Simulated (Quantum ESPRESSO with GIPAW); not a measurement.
# BAs: how strain moves the 11B line

GIPAW runs (PBEsol, plane-wave PAW from pslibrary 1.0.0 recipes, cutoffs 55 and 330 Ry, one 12×12×6 mesh for all shielding runs; Quantum ESPRESSO with GIPAW, a patched development version; no spin-orbit coupling, no macroscopic shape term) on BAs, space group P6_3mc before straining. The cell below is strained along the z axis of the cell given, with the other two held, and the atoms are relaxed in pw.x at each strain, zero included.

```
As B
1.0
     3.39093    0.00000    0.00000
    -1.69547    2.93663    0.00000
     0.00000    0.00000    5.60955
As B
2 2
Direct
  0.66667 0.33333 0.50032
  0.33333 0.66667 0.00032
  0.66667 0.33333 0.87468
  0.33333 0.66667 0.37468
```

The cell is a computed entry of the Materials Project; it need not be the form that is stable at ambient conditions.

The bonds are those of B (atom 3; BAs4). One row is withheld.

```csv
strain (%),mean bond (Å),σ_iso As (ppm),σ_iso B (ppm),span B (ppm)
-2,2.0715,1571.70,116.56,7.2
-1.5,2.0750,1569.35,115.71,6.1
-1,2.0785,1566.54,114.82,5.0
0,2.0856,1559.60,112.93,2.5
+0.5,2.0891,1555.34,111.92,1.3
+1,2.0926,?,?,?
+2,2.0997,1540.27,108.69,2.9
```

**Task.** Fit σ_iso of B against strain, judge whether a straight line is enough, and predict the withheld row at +1 %.

1. With n = 6: Σx = -2.000, Σy = 680.63, Σx² = 11.5000, Σxy = -248.165.

2. Slope b = (nΣxy − ΣxΣy)/(nΣx² − (Σx)²) = -1.97 ppm per %, intercept a = (Σy − bΣx)/n = 112.78 ppm.

3. Residuals (run less line), in the order of the table: -0.15, -0.02, +0.07, +0.15, +0.12, -0.16 ppm. They bend in one sense; the largest is 2.1 % of the range of σ, so a quadratic term is needed: σ = 112.93 − 1.968 x − 0.075 x², with residuals of 0.01 ppm or less.

4. At +1 % (inside the fitted range) the line gives 110.82 ppm and the parabola 110.88 ppm.

5. The run gives:

```csv
strain (%),mean bond (Å),σ_iso As (ppm),σ_iso B (ppm),span B (ppm)
+1,2.0926,1550.83,110.89,0.1
```

Prediction less run: the line misses by -0.07 ppm, the parabola by -0.01 ppm. By the parabola, a strain of +1 % changes σ of B by -2.04 ppm and one of −1 % by +1.89 ppm; the mean slope is -1.97 ppm per %, or 2.8 ppm for 0.01 Å of mean bond length. The shift moves the opposite way, scaled by the slope of a reference line. Over the table σ of As goes from 1571.70 to 1540.27 ppm. Zero strain is the database's lattice with relaxed atoms, not this functional's rest cell, and neither cutoff nor mesh was tested for the slopes. The omitted shape term, common to all sites, changes with strain too. This build of gipaw.x prints that it is not audited and that its numbers are no references by themselves. The relaxations ran on cheaper settings and stop at small residual forces, which adds noise that small residuals can't be told from. 11B is quadrupolar, so a real line also moves with the field gradient, which is not computed here.

Measured cost of this study's runs, whether or not they are used above (PBEsol, BAs, 4 atoms, k-mesh 12×12×6, cutoff 55 Ry), all on 4 MPI ranks of Arm Neoverse V1, shared host:

| program | run | runs | wall time |
| --- | --- | --- | --- |
| Quantum ESPRESSO's pw.x | SCF | 7 | 21 to 24 s each |
| Quantum ESPRESSO's gipaw.x | NMR shieldings | 7 | 5.3 to 5.8 min each |

Each time is that of one step. Some steps read the files of earlier runs, which need not all be listed here.

[Banner, clock, file and message-heading lines were taken out of the pw.x and gipaw.x logs.]

[Logs are printed without paths, hosts, clocks, repeated set-up lines and the standing remarks that a program may print on its own settings, such as how far it seeks lower states.]

[Hosts, paths, dates, database ids (printed as entryN), source tags and the programs' standing remarks are cut or masked in the printed files.]

[This study's Quantum ESPRESSO runs used a patched development version (8.0dev).]
